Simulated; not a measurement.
**How fast states decay through SrZrO3**

Wanted: the complex bands of SrZrO3 across its gap.

Calculated with an electronic-structure code; PBE DFT, plane waves, PAW files, in the first sound run; inputs show where later runs differ.

## Step 1: Starting point

It takes space group P4mm (No. 99, tetragonal). The conventional cell has a = 4.177 Å, b = 4.177 Å, c = 4.275 Å, α = 90.00°, β = 90.00°, γ = 90.00°. Nearest to Sr lie 12 O at 2.68 to 3.34 Å. Nearest to Zr lie 6 O at 2.03 to 2.25 Å. Nearest to O lie 2 Zr at 2.03 to 2.25 Å and 4 Sr at 2.97 Å. O has 2 Zr at 2.10 Å and 4 Sr at 2.68 to 3.34 Å nearest. Farther neighbours and most contacts between anions are not listed.

## Step 2: The bulk crystal and its band edges

The energy window and the wavevectors of the next steps follow from the band edges, so these are searched first, off the mesh as well.

input.yaml

```yaml
crystal:
  lattice:
    - [4.176861, 0.0, 0.0]
    - [0.0, 4.176861, 0.0]
    - [0.0, 0.0, 4.274988]
  atoms:
    - { symbol: Sr, position: [0.5, 0.5, 0.558984] }
    - { symbol: Zr, position: [0.0, 0.0, 0.004599] }
    - { symbol: O, position: [0.0, 0.0, 0.479002] }
    - { symbol: O, position: [0.5, 0.0, 0.950708] }
    - { symbol: O, position: [0.0, 0.5, 0.950708] }
kpoints:
  mp_grid: { grid: [6, 6, 5] }
  band_path: { path: [VBM, CBM], npoints: 30 }
scf:
  occupations: { method: fixed }
hamiltonian:
  xc: pbe
output:
  eigenvalues: true
```

On the command line:

```
$ dft run input.yaml --threads 2 --pin off --max-ram 4096MiB --backend cpu --events-out ev --progress --plain --runs-dir out
```

Numbers of over 12 decimals in the logs are rounded to 6 here.

Log:

```text
Engine: dft, x86_64-unknown-linux-gnu
Pseudopotentials: kind: paw
Pseudopotential: Sr, paw, valence charge 10, recommended cutoff 420 eV (normal), Sr.paw
Pseudopotential: Zr, paw, valence charge 12, recommended cutoff 420 eV (normal), Zr.paw
Pseudopotential: O, paw, valence charge 6, recommended cutoff 420 eV (normal), O.paw
Functional definition: PBE
  parameter kappa = 0.804
  parameter beta = 0.066725
  exchange = pbe_x(kappa = kappa, mu = beta*pi^2/3)
  correlation = pbe_c(beta = beta)
Crystal: 5 atoms, lattice volume = 74.582 Å³
Basis set: ecut = 420 eV, 1407 PW (Γ)
Bands: 25, of which v1, the nominal top of the filled ones, is band 20 counted from 1 (19 counted from 0)
Symmetry: 8 space group operations
Space group: P4mm (ITA 99), of the structure as read, at distance tolerance 4.2e-5 Å
k-points: 30 of 180 (time reversal used)
Non-local potential: Sr, projectors of the file, l = 0: 3, l = 1: 2, l = 2: 2
Non-local potential: Zr, projectors of the file, l = 0: 3, l = 1: 2, l = 2: 2, l = 3: 2
Non-local potential: O, projectors of the file, l = 0: 2, l = 1: 2, l = 2: 1
PAW form: soft (Blöchl's): semilocal exchange-correlation on the pseudo side does not see the compensation charge
PAW one-centre angular grid: Sr, 110 points (default); XC on 64 Gauss nodes
PAW one-centre angular grid: Zr, 590 points (default); XC on 64 Gauss nodes
PAW one-centre angular grid: O, 110 points (default); XC on 64 Gauss nodes
Initial density: superposition of atomic densities (neutral atoms: chi_scale 0, normalization atom), corrected by the library's trained network
Initial wavefunctions: pseudopotential atomic-orbital guess
Functional: x = pbe(κ = 0.804, μ = 0.219515), c = pbe(β = 0.066725)
SCF iter   1: F=—  HF=-9439.167671 eV  |F-HF|=—  |Δ(HF+E_count)|=         —  Δρ=1.20e-3  dr2=9.79e-4  ethr=1.77e-3  ⟨swp⟩=5.0  Hψ=3375  notcnv=0  defer=52
preconditioner: auto → Resta (q_TF=auto, 2.459 Å⁻¹)  ε∞=3.6  [insulator: Δε(μ)=3.385 eV  Ē_g=16.064 eV  n_scr=18 (ndim 8)  ℏωp=25.8 eV  f_vac=0.007  ε∞_Penn≈3.6]
SCF iter   2: F=—  HF=-9439.170617 eV  |F-HF|=—  |Δ(HF+E_count)|=   2.95e-3  Δρ=5.89e-4  dr2=1.16e-4  ethr=2.45e-6  ⟨swp⟩=3.0  Hψ=1888  notcnv=0  defer=87
SCF iter   3: F=—  HF=-9439.170800 eV  |F-HF|=—  |Δ(HF+E_count)|=   1.82e-4  Δρ=2.84e-4  dr2=3.14e-5  ethr=2.89e-7  ⟨swp⟩=2.1  Hψ=1106  notcnv=0  defer=77
SCF iter   4: F=—  HF=-9439.170848 eV  |F-HF|=—  |Δ(HF+E_count)|=   4.84e-5  Δρ=1.49e-4  dr2=1.29e-5  ethr=7.85e-8  ⟨swp⟩=2.0  Hψ=1122  notcnv=0  defer=58
SCF iter   5: F=—  HF=-9439.170852 eV  |F-HF|=—  |Δ(HF+E_count)|=   3.82e-6  Δρ=2.67e-5  dr2=4.37e-7  ethr=3.22e-8  ⟨swp⟩=2.0  Hψ=1107  notcnv=0  defer=63
SCF iter   6: F=-9439.170853 eV  HF=-9439.170853 eV  |F-HF|=1.48e-9  |Δ(HF+E_count)|=   7.15e-7  Δρ=9.72e-6  dr2=7.43e-8  ethr=2.50e-10  ⟨swp⟩=10.7  Hψ=3518  notcnv=0
SCF 1 converged in 6 iterations: F = -9439.170853 eV  dr2 = 7.43e-8
  greatest PAW one-centre occupation: 0.995 electrons in one spin orbital (limit 2), on the Zr atom at site 1 (counted from 0), in its partial waves of l = 0
NSCF: frozen V_eff on 40 k-points
NSCF: frozen V_eff on 40 k-points
[...]
SCF converged after 6 iterations
Free energy (F): -9439.170853 eV
Harris-Foulkes:  -9439.170853 eV  (|F-HF|=1.48e-9)
Internal energy: -9439.170853 eV  (E = F + TS)
E sigma→0 (E₀):  -9439.170853 eV
Fermi energy:    8.317562 eV
--- Per-component energies (eV) ---
  E_band       = -196.223718
  E_kinetic    = 1105.360573
  E_local      = -2380.765208  (includes V_loc(G=0)·N_el)
  E_nonlocal   = 420.659800
  E_hartree    = 761.801119
  E_xc         = -559.519543
  E_vxc        = -639.455068  (∫ρ·V_xc dr)
  E_paw        = -6120.962744  (= ΣΔE_a)
  E_vpaw       = -225.626136  (= ΣTr[D̂ρ^β])
  E_aug_tail   = 0.007355  (compensation charges beyond the density's cutoff)
  E_ewald      = -2665.752204
  E_smearing   = -0.000000  (= −TS)
  E_closure    = -0.000000  (closes the sum)
  Σ components = -9439.170853   (vs F -9439.170853, Δ=0.00e0)
--- Band table (eV; the first three rows and the last of 30) ---
  k-point 0: bands = [... 16 lower, 7.3912, 7.8511, 7.8511, 8.0142, 11.7162, 12.2923, 12.2923, 12.6677, ... 1 higher]
  k-point 1: bands = [... 16 lower, 7.1019, 7.1999, 7.9244, 7.9244, 11.8147, 12.8921, 12.8921, 13.3795, ... 1 higher]
  k-point 2: bands = [... 16 lower, 6.7932, 6.8135, 7.9625, 7.9625, 11.9945, 13.9518, 13.9518, 14.7717, ... 1 higher]
  k-point 29: bands = [... 16 lower, 5.3791, 8.2409, 8.2926, 8.2926, 14.5103, 14.5103, 14.8002, 14.8382, ... 1 higher]
```

The job ended after 11 s (2 threads of Intel Xeon 6975P-C (Granite Rapids), shared host; peak memory 0.39 GiB; 21 s of CPU time).

Numbers from this step:

| Property | Result |
| --- | --- |
| free energy | -9439.1709 eV |
| Fermi energy | 8.318 eV |
| gap on the k-mesh | 3.399 eV |
| gap on path | 3.330 eV, by band count; negative where bands overlap |
| direct gap on path | 3.702 eV |
| edge places on path | 0, 1.052 1/A along the path |

The electronic bands at the labelled points (eV, zero at the Fermi level (highest filled level under fixed occupations); # counts the bands kept):

```csv
point,#6,#7,#8,#9,#10,#11,#12,#13
VBM,-1.35,-1.26,-0.65,0.07,5.65,5.86,6.26,6.36
halfway,-1.35,-1.17,-0.56,-0.52,4.51,4.99,5.00,6.00
CBM,-0.93,-0.47,-0.47,-0.30,3.40,3.97,3.97,4.35
```

The searched edges give 3.33 eV, under the 3.40 eV of the mesh, which misses an edge.

## Step 3: Complex bands, plane (100), k-mesh 6×5×6

This step: PBE DFT, plane waves, PAW files; complex bands by layer matching along the plane's normal.

The same crystal is laid in a cell whose first two vectors span the (100) plane (indices of the standard conventional cell, whose axes can be ordered otherwise than in the bulk input). At fixed energy and wavevector in the plane the solver finds all kz, real and complex. A few wavevectors are listed, (0, 0), (0, -0.5) and (-0.5, -0.5) in units of the plane's reciprocal vectors; the slowest state needn't be among them.

input.yaml

```yaml
crystal:
  lattice:
    - [4.176861, 0.0, 0.0]
    - [0.0, 4.274988, 0.0]
    - [0.0, 0.0, 4.176861]
  atoms:
    - { symbol: Sr, position: [0.5, 0.441016, 0.5] }
    - { symbol: Zr, position: [0.0, 0.995401, 0.0] }
    - { symbol: O, position: [0.0, 0.520998, 0.0] }
    - { symbol: O, position: [0.0, 0.049292, 0.5] }
    - { symbol: O, position: [0.5, 0.049292, 0.0] }
kpoints:
  mp_grid: { grid: [6, 5, 6] }
scf:
  occupations: { method: fixed }
hamiltonian:
  xc: pbe
output:
  eigenvalues: true
  transmission:
    leads: [[0, 0]]
    kpoints: [[0.0, 0.0], [0.0, -0.5], [-0.5, -0.5]]
    e_range: [-1.0, 4.33]
    de: 0.11
```

Log:

```text
[...]
Crystal: 5 atoms, lattice volume = 74.582 Å³
Basis set: ecut = 420 eV, 1407 PW (Γ)
Bands: 25, of which v1, the nominal top of the filled ones, is band 20 counted from 1 (19 counted from 0)
Symmetry: 8 space group operations
[...]
k-points: 30 of 180 (time reversal used)
[...]
SCF iter   1: F=—  HF=-9439.167700 eV  |F-HF|=—  |Δ(HF+E_count)|=         —  Δρ=1.20e-3  dr2=9.72e-4  ethr=1.77e-3  ⟨swp⟩=5.0  Hψ=3373  notcnv=0  defer=53
[...]
SCF iter   6: F=-9439.170853 eV  HF=-9439.170853 eV  |F-HF|=4.37e-11  |Δ(HF+E_count)|=   7.12e-7  Δρ=9.59e-6  dr2=7.24e-8  ethr=2.50e-10  ⟨swp⟩=10.7  Hψ=3450  notcnv=0
SCF 1 converged in 6 iterations: F = -9439.170853 eV  dr2 = 7.24e-8
[...]
transmission: 8 of 24 steps passed
transmission: 16 of 24 steps passed
transmission: 24 of 24 steps passed
SCF converged after 6 iterations
Free energy (F): -9439.170853 eV
[...]
Internal energy: -9439.170853 eV  (E = F + TS)
E sigma→0 (E₀):  -9439.170853 eV
Fermi energy:    8.317565 eV
[...]
--- Band table (eV; the first three rows and the last of 30) ---
  k-point 0: bands = [... 16 lower, 7.3912, 7.8511, 7.8511, 8.0142, 11.7162, 12.2923, 12.2923, 12.6677, ... 1 higher]
  k-point 1: bands = [... 16 lower, 7.2900, 7.4215, 7.7561, 8.0123, 12.1189, 12.4655, 12.4839, 13.1809, ... 1 higher]
  k-point 2: bands = [... 16 lower, 6.8641, 7.1069, 7.6728, 7.9269, 12.4184, 13.1437, 13.3513, 14.2500, ... 1 higher]
  k-point 29: bands = [... 16 lower, 5.3791, 8.2409, 8.2926, 8.2926, 14.5103, 14.5103, 14.8002, 14.8382, ... 1 higher]
--- Transmission ---
  basis      : 151 plane waves across, 8 finite elements along
  points     : 3, as listed
  energies   : 49 from -1.000000 to 4.280000 eV about the Fermi level, 0.110000 eV apart; the leads are filled to 1.699307 eV, and channels, transmission and decay are at 1.750000 eV
  crystal 0  : Zr1O3Sr1, at the sites [0, 0], period 4.1769 Å: whole cells are its period
    offset         : up to 0.0000 Å between an atom of the period and one for which it stands
    channels       : 0.000000e0 a spin
    conductance    : none, the energies end too early or step too widely for 300 K: set another output.transmission.e_range or a lower de, or, where they end at an eighth of basis.ecutwfc, a higher one
    slowest decay  : 0.3278 /Å at (0.0000, -0.5000)
```

The job ended after 46 s (2 threads; peak memory 0.5 GiB).

Numbers from this step:

| Item | Value |
| --- | --- |
| level to which the leads are filled | 1.699 eV from the Fermi level |
| decay constant at the filling level, zone centre | 0.3415 Å⁻¹ |
| decay constant at the filling level, slowest listed point | 0.3278 Å⁻¹ |

K parallel (0, 0); values up to 1.5 1/Å, a degenerate pair printed once or twice; energies at which all values exceed this have no row. The Im kz of the slowest decaying states by energy, zero at the highest filled level on the SCF mesh:

```csv
energy (eV),decay 1 (Å⁻¹),decay 2 (Å⁻¹),decay 3 (Å⁻¹),decay 4 (Å⁻¹)
-1.00,0.158,0.304,0.758,0.767
-0.78,0.228,0.256,0.323,0.673
-0.45,0.0355,0.0834,0.307,0.367
-0.23,0.119,0.242,0.395,0.557
-0.01,0.223,0.293,0.414,0.568
0.10,0.247,0.309,0.421,0.574
0.32,0.281,0.332,0.433,0.585
0.54,0.303,0.346,0.441,0.593
0.87,0.325,0.357,0.447,0.600
1.09,0.335,0.359,0.448,0.602
1.42,0.343,0.354,0.445,0.600
1.64,0.345,0.347,0.44,0.597
1.86,0.336,0.345,0.433,0.592
2.19,0.312,0.341,0.418,0.581
2.41,0.291,0.335,0.406,0.572
2.74,0.249,0.321,0.382,0.556
2.96,0.210,0.307,0.363,0.543
3.18,0.153,0.290,0.340,0.528
3.51,0.252,0.299,0.503,0.606
3.73,0.211,0.267,0.401,0.483
4.06,0.151,0.237,0.449,0.563
4.28,0.0853,0.184,0.254,0.422
```

K parallel (0, -0.5); values up to 1.5 1/Å, a degenerate pair printed once or twice; energies at which all values exceed this have no row. Im kz of the slowest decaying states against energy, zero at the highest filled level on the SCF mesh:

```csv
energy (eV),decay 1 (Å⁻¹),decay 2 (Å⁻¹),decay 3 (Å⁻¹),decay 4 (Å⁻¹)
-1.0000,0.350,0.442,0.637,0.801
-0.7800,0.443,0.516,0.526,0.741
-0.4500,0.533,0.612,0.810,1.03
-0.2300,0.0993,0.203,0.576,0.648
-0.0100,0.161,0.292,0.612,0.674
0.2100,0.200,0.227,0.334,0.641
0.5400,0.242,0.366,0.494,0.617
0.7600,0.264,0.377,0.578,0.726
0.9800,0.282,0.382,0.586,0.734
1.2000,0.297,0.383,0.592,0.740
1.5300,0.317,0.378,0.596,0.746
1.7500,0.328,0.370,0.595,0.748
1.9700,0.337,0.360,0.593,0.749
2.3000,0.338,0.349,0.587,0.747
2.5200,0.319,0.356,0.581,0.745
2.7400,0.295,0.362,0.573,0.741
2.9600,0.266,0.367,0.563,0.737
3.2900,0.207,0.374,0.545,0.728
3.5100,0.146,0.377,0.530,0.721
3.7300,0.380,0.514,0.713,0.724
3.9500,0.383,0.495,0.704,0.711
4.2800,0.386,0.462,0.688,0.689
```

K parallel (-0.5, -0.5); values up to 1.5 1/Å, a degenerate pair printed once or twice; energies at which all values exceed this have no row. Im kz of the slowest decaying states against energy, zero at the highest filled level on the SCF mesh:

```csv
energy (eV),decay 1 (Å⁻¹),decay 2 (Å⁻¹),decay 3 (Å⁻¹),decay 4 (Å⁻¹)
-1.00,0.0270,0.596,0.914,1.01
-0.78,0.611,0.907,0.976,1.22
-0.56,0.0830,0.623,0.898,0.933
-0.34,0.152,0.634,0.874,0.887
-0.12,0.195,0.644,0.773,0.873
-0.01,0.125,0.212,0.648,0.660
0.10,0.112,0.222,0.227,0.506
0.32,0.254,0.274,0.315,0.657
0.43,0.265,0.327,0.352,0.660
0.65,0.285,0.414,0.415,0.664
0.87,0.303,0.465,0.497,0.668
1.09,0.318,0.508,0.597,0.670
1.31,0.332,0.544,0.661,0.670
1.53,0.344,0.576,0.670,0.672
1.75,0.355,0.603,0.668,0.681
1.97,0.365,0.628,0.662,0.688
2.19,0.375,0.653,0.693,0.905
2.41,0.383,0.657,0.696,0.888
2.63,0.391,0.660,0.697,0.870
2.85,0.399,0.660,0.696,0.850
2.96,0.404,0.659,0.695,0.840
3.18,0.412,0.656,0.691,0.819
3.40,0.422,0.650,0.684,0.796
3.62,0.434,0.636,0.650,0.675
3.84,0.453,0.620,0.647,0.663
4.06,0.509,0.558,0.604,0.640
4.28,0.500,0.587,0.630,0.631
```

At the listed wavevectors the last open channel is at -0.01 eV and the next at +3.40 eV on the grid. At +1.75 eV, the grid energy nearest the filling level (the middle of the gap on the SCF mesh), the slowest state at the listed wavevectors decays with κ = 0.328 Å⁻¹, its amplitude falling by e over 3.1 Å. Through 1 nm of this crystal that state's transmission falls by exp(−2 × 0.328 Å⁻¹ × 10 Å) = 0.0014.

## Step 4: Decay over the two-dimensional zone, plane (100), k-mesh 6×5×6

The listed points could miss the slowest state, so one energy near mid-gap is solved on a mesh of 16×16.

input.yaml, as its differences from that of step 3:

```diff
@@ -19,6 +19,2 @@
   eigenvalues: true
-  transmission:
-    leads: [[0, 0]]
-    kpoints: [[0.0, 0.0], [0.0, -0.5], [-0.5, -0.5]]
-    e_range: [-1.0, 4.33]
-    de: 0.11
+  transmission: { leads: [[0, 0]], kmesh: [16, 16], e_range: [1.67, 1.68], de: 0.05 }
```

Log:

```text
[...]
Crystal: 5 atoms, lattice volume = 74.582 Å³
Basis set: ecut = 420 eV, 1407 PW (Γ)
Bands: 25, of which v1, the nominal top of the filled ones, is band 20 counted from 1 (19 counted from 0)
Symmetry: 8 space group operations
[...]
k-points: 30 of 180 (time reversal used)
[...]
SCF iter   1: F=—  HF=-9439.167700 eV  |F-HF|=—  |Δ(HF+E_count)|=         —  Δρ=1.20e-3  dr2=9.72e-4  ethr=1.77e-3  ⟨swp⟩=5.0  Hψ=3373  notcnv=0  defer=53
[...]
SCF iter   6: F=-9439.170853 eV  HF=-9439.170853 eV  |F-HF|=4.37e-11  |Δ(HF+E_count)|=   7.12e-7  Δρ=9.59e-6  dr2=7.24e-8  ethr=2.50e-10  ⟨swp⟩=10.7  Hψ=3450  notcnv=0
SCF 1 converged in 6 iterations: F = -9439.170853 eV  dr2 = 7.24e-8
[...]
transmission: 63 of 567 steps passed
transmission: 126 of 567 steps passed
[...]
transmission: 567 of 567 steps passed
SCF converged after 6 iterations
Free energy (F): -9439.170853 eV
[...]
Internal energy: -9439.170853 eV  (E = F + TS)
E sigma→0 (E₀):  -9439.170853 eV
Fermi energy:    8.317565 eV
[...]
--- Band table (eV; the first three rows and the last of 30) ---
  k-point 0: bands = [... 16 lower, 7.3912, 7.8511, 7.8511, 8.0142, 11.7162, 12.2923, 12.2923, 12.6677, ... 1 higher]
  k-point 1: bands = [... 16 lower, 7.2900, 7.4215, 7.7561, 8.0123, 12.1189, 12.4655, 12.4839, 13.1809, ... 1 higher]
  k-point 2: bands = [... 16 lower, 6.8641, 7.1069, 7.6728, 7.9269, 12.4184, 13.1437, 13.3513, 14.2500, ... 1 higher]
  k-point 29: bands = [... 16 lower, 5.3791, 8.2409, 8.2926, 8.2926, 14.5103, 14.5103, 14.8002, 14.8382, ... 1 higher]
--- Transmission ---
  basis      : 151 plane waves across, 7 finite elements along
  points     : 81, standing for a mesh of 16 x 16
  energies   : 1 from 1.670000 to 1.670000 eV about the Fermi level; the leads are filled to 1.699307 eV, and channels, transmission and decay are at 1.670000 eV
  crystal 0  : Zr1O3Sr1, at the sites [0, 0], period 4.1769 Å: whole cells are its period
[...]
channels       : 0.000000e0 a spin
    conductance    : none, crystal 0 has no channel at the energies, or these end too early or step too widely for 300 K: set another output.transmission.e_range or a lower de, or, where they end at an eighth of basis.ecutwfc, a higher one
    slowest decay  : 0.3240 /Å at (0.0000, 0.5000)
```

Elapsed: 53 s, on 2 threads; peak memory 0.54 GiB; 90 s of CPU time.

Numbers from this step:

| Quantity | Value |
| --- | --- |
| least decay constant on the mesh | 0.324 Å⁻¹ |

Slowest decay constant (1/Å; 0 where a channel is open) over k1 and k2. At 1.6700 eV from the Fermi level.

Ten even steps from '_' (0.324) to '@' (0.442):
```
::::::::......______......::::::
--::::::::....______....::::::::
====------::::..__..::::------==
####****++++++::..::++++++****##
@@@@@@@@@@%%++--::--++%%@@@@@@@@
============++==::==++==========
::::::::::..::::..::::..::::::::
::::..........................::
::::::::::..::::..::::..::::::::
============++==::==++==========
@@@@@@@@@@%%++--::--++%%@@@@@@@@
####****++++++::..::++++++****##
====------::::..__..::::------==
--::::::::....______....::::::::
::::::::......______......::::::
::::::......__________......::::
```
Columns: k1 (b1) from -0.5 to 0.438; rows upwards: k2 (b2) from -0.5 to 0.438.

The least value on the mesh is 0.324 Å⁻¹ at +1.67 eV. At that energy the listed points give about 0.324 Å⁻¹ by interpolation, so the mesh holds no clearly slower state.

(Part 1 of 3 ends here.)

[Logs are printed without paths, hosts, clocks, repeated set-up lines and the standing remarks that a program may print on its own settings, such as how far it seeks lower states.]

[Hosts, paths, dates, database ids (printed as entryN), source tags and the programs' standing remarks are cut or masked in the printed files.]
